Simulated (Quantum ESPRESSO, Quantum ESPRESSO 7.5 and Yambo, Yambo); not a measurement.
# MgSe (Fm-3m): G0W0 with and without spin-orbit coupling

Wanted: the effect of spin-orbit coupling on the quasiparticle gap of MgSe (Fm-3m).

Calculated with Quantum ESPRESSO 7.5 and Yambo 5.3.0; PBE and many-body steps on it, plane waves.

Report form: the programs' logs are mostly left out.

The database entry behind the starting cell differs from later determinations by our own check (0.1 to 0.3 % short, probably kX units), so it need not match the best structure at ambient conditions.

## Step 1: The starting structure

Symmetry: Fm-3m, No. 225, cubic system. Conventional cell: a = 5.451 Å, b = 5.451 Å, c = 5.451 Å, α = 90.00°, β = 90.00°, γ = 90.00°. Nearest to Mg lie 6 Se at 2.73 Å. Nearest to Se lie 6 Mg at 2.73 Å. Farther neighbours and most contacts between anions are not listed.

The cell and positions come from the Crystallography Open Database and are kept as given unless a step says otherwise.

## Step 2: Empty states on the mesh, 4×4×4 mesh, 119 bands

This step: Quantum ESPRESSO 7.5; DFT, PBE, plane waves, norm-conserving pseudopotentials.

The sums over transitions need many empty states on a uniform mesh; this step solves for them.

The input, pw.in:

```
&control
  calculation = 'nscf'
  prefix = 'x'
  outdir = 'o'
  pseudo_dir = 'pseudo'
/
&system
  ibrav = 0
  nat = 2
  ntyp = 2
  ecutwfc = 78.0
  nbnd = 119
  force_symmorphic = .true.
/
&electrons
  conv_thr = 1e-9
  electron_maxstep = 80
  diago_full_acc = .true.
  diago_thr_init = 5e-6
/
ATOMIC_SPECIES
  Mg 24.305 Mg.upf
  Se 78.971 Se.upf
CELL_PARAMETERS angstrom
  -0.0000000000 2.7255000000 2.7255000000
  2.7255000000 -0.0000000000 2.7255000000
  2.7255000000 2.7255000000 -0.0000000000
ATOMIC_POSITIONS crystal
  Mg 0.0000000000 0.0000000000 0.0000000000
  Se 0.5000000000 0.5000000000 0.5000000000
K_POINTS automatic
  4 4 4 0 0 0
```

Started as:

```
$ OMP_NUM_THREADS=1 mpirun -n 4 pw.x -nk 4 -in pw.in > pw.out
```

Elapsed: 6.2 s, on 4 MPI ranks of Arm Neoverse V2, shared host; peak memory 0.33 GiB; 24 s of CPU time.

Numbers from this step:

* gap: 1.812 eV
* k of the valence top: 0, 0, 0
* k of the conduction bottom: 0, -0.5, -0.5
* least direct gap: 2.596 eV
* k points computed: 8
* lowest point of the top converged band, above the valence top: 96.2451 eV

On this mesh the gap is 1.812 eV.

The density comes from a self-consistent run that is not shown.

## Step 3: Conversion and set-up

This step: Yambo 5.3.0; conversion and set-up on PBE, plane waves, norm-conserving pseudopotentials.

The states are converted to the many-body program's format and the q mesh is built.

Started as:

```
$ (cd o/x.save; p2y > p2y.log; mv SAVE ../..); yambo > setup.log
```

## Step 4: Scalar-relativistic

Now the one-shot GW correction: screening in the RPA, then the self-energy of the levels asked for.

This step: G0W0 on PBE, plane waves, norm-conserving pseudopotentials.

The input, gw1.in:

```
HF_and_locXC
gw0
dyson
ppa
em1d
rim_cut
RandQpts= 1000000
RandGvec= 1 RL
EXXRLvcs= 78 Ry
VXCRLvcs= 312 Ry
Chimod= "HARTREE"
% BndsRnXp
 1 | 119 |
%
NGsBlkXp= 10.5 Ry
% LongDrXp
 1 | 1 | 1 |
%
% GbndRnge
 1 | 119 |
%
DysSolver= "n"
ExtendOut
PPAPntXp= 27.21138 eV
% QPkrange
 1 | 1 | 12 | 15 |
 7 | 7 | 12 | 15 |
%
```

Started as:

```
$ OMP_NUM_THREADS=1 mpirun -n 4 yambo -F gw1.in -J gw1 -C gw1 > gw1.log
```

This step gave:

- G0W0 gap on the points computed: 3.639 eV
- starting gap on the mesh: 1.812 eV
- k of the valence top: 0, 0, 0
- k of the conduction bottom: 0, -0.5, -0.5
- least direct G0W0 gap on the computed points: 4.251 eV
- Z at the valence top: 0.7991
- Z at the conduction bottom: 0.8191

The gap on the mesh goes from 1.81 eV to 3.64 eV, a correction of +1.83 eV.

## Step 5: Empty states on the mesh, 4×4×4 mesh, 238 bands

This step: Quantum ESPRESSO 7.5; DFT, PBE with spin-orbit coupling, plane waves, norm-conserving pseudopotentials.

pw.in: that of step 2 with these lines changed.

```diff
@@ -11,4 +11,6 @@
   ecutwfc = 78.0
-  nbnd = 119
+  nbnd = 238
   force_symmorphic = .true.
+  noncolin = .true.
+  lspinorb = .true.
 /
```

Started as:

```
$ OMP_NUM_THREADS=1 mpirun -n 4 pw.x -nk 4 -in pw.in > pw.out
```

Elapsed: 32 s, on 4 MPI ranks; peak memory 0.74 GiB.

This step gave:

| Item | Value |
| --- | --- |
| gap | 1.673 eV |
| k of the valence top | 0, 0, 0 |
| k of the conduction bottom | 0, -0.5, -0.5 |
| least direct gap | 2.460 eV |
| k points computed | 8 |
| lowest point of the top converged band, above the valence top | 96.1557 eV |

On this mesh the gap is 1.673 eV.

The density comes from a self-consistent run that is not shown, made with spin-orbit coupling and fully relativistic files.

## Step 6: Conversion and set-up

This step: Yambo 5.3.0; conversion and set-up on PBE with spin-orbit coupling, plane waves, norm-conserving pseudopotentials.

Started as:

```
$ (cd o/x.save; p2y > p2y.log; mv SAVE ../..); yambo > setup.log
```

## Step 7: With spin-orbit coupling

This step: G0W0 on PBE with spin-orbit coupling, plane waves, norm-conserving pseudopotentials.

The input, gw4.in:

```
HF_and_locXC
gw0
dyson
ppa
em1d
rim_cut
RandQpts= 1000000
RandGvec= 1 RL
EXXRLvcs= 78 Ry
VXCRLvcs= 312 Ry
Chimod= "HARTREE"
% BndsRnXp
 1 | 238 |
%
NGsBlkXp= 10.5 Ry
% LongDrXp
 1 | 1 | 1 |
%
% GbndRnge
 1 | 238 |
%
DysSolver= "n"
ExtendOut
PPAPntXp= 27.21138 eV
% QPkrange
 1 | 1 | 23 | 30 |
 7 | 7 | 23 | 30 |
%
```

Started as:

```
$ OMP_NUM_THREADS=1 mpirun -n 4 yambo -F gw4.in -J gw4 -C gw4 > gw4.log
```

Numbers from this step:

```
G0W0 gap on the points computed              : 3.485 eV
starting gap on the mesh                     : 1.673 eV
k of the valence top                         : 0, 0, 0
k of the conduction bottom                   : 0, -0.5, -0.5
least direct G0W0 gap on the computed points : 4.101 eV
Z at the valence top                         : 0.7997
Z at the conduction bottom                   : 0.8190
```

Against G0W0 in Yambo (4×4×4 mesh, 119 bands, screening to 142.9 eV, Godby-Needs plasmon pole), the gap moves by −0.154 eV.

## Step 8: Side by side

```
                     run   mesh  bands  screening cutoff (eV)  DFT gap (eV)  gap on the mesh (eV)  direct (eV)
     scalar-relativistic  4×4×4    119                  142.9         1.812                 3.639        4.251
with spin-orbit coupling  4×4×4    238                  142.9         1.673                 3.485        4.101
```

## Step 9: Summary of results

```yaml
scalar_relativistic: 3.639 eV
with_spin_orbit_coupling: 3.485 eV
known_limits: not at the basis limit; exchange with frozen shells missing; no spin-orbit coupling in some runs; coarse k mesh
```

In words: With spin-orbit coupling: −0.154 eV against scalar-relativistic, −0.140 eV of it in the start. Bands and cutoff are finite, so the gap is not at the basis limit. The miss can reach some tenths of an eV and take either sign; the mesh is an error of its own. In the G0W0 runs levels were corrected at 2 k points alone, so a gap called «on the mesh» is the least over those, and an edge elsewhere would be missed. The 4×4×4 mesh is coarse for this cell, which bears on the long-range parts of exchange and screening. The norm-conserving file of at least one element keeps a d shell over frozen s and p shells of the same row. Exchange with those shells is missing from the self-energy, an error of 0.3 to 0.9 eV in cases checked, whose sign depends on which edge lies on those atoms.

[Paths, hosts, dates, memory and timing lines, banners, echoed tables and standing remarks are left out of the program output.]

[Logs are printed without paths, hosts, clocks, repeated set-up lines and the standing remarks that a program may print on its own settings, such as how far it seeks lower states.]

[Runs of the session that timed out or met a known fault of the program may be left out.]

[Hosts, paths, dates, database ids (printed as entryN), source tags and the programs' standing remarks are cut or masked in the printed files.]
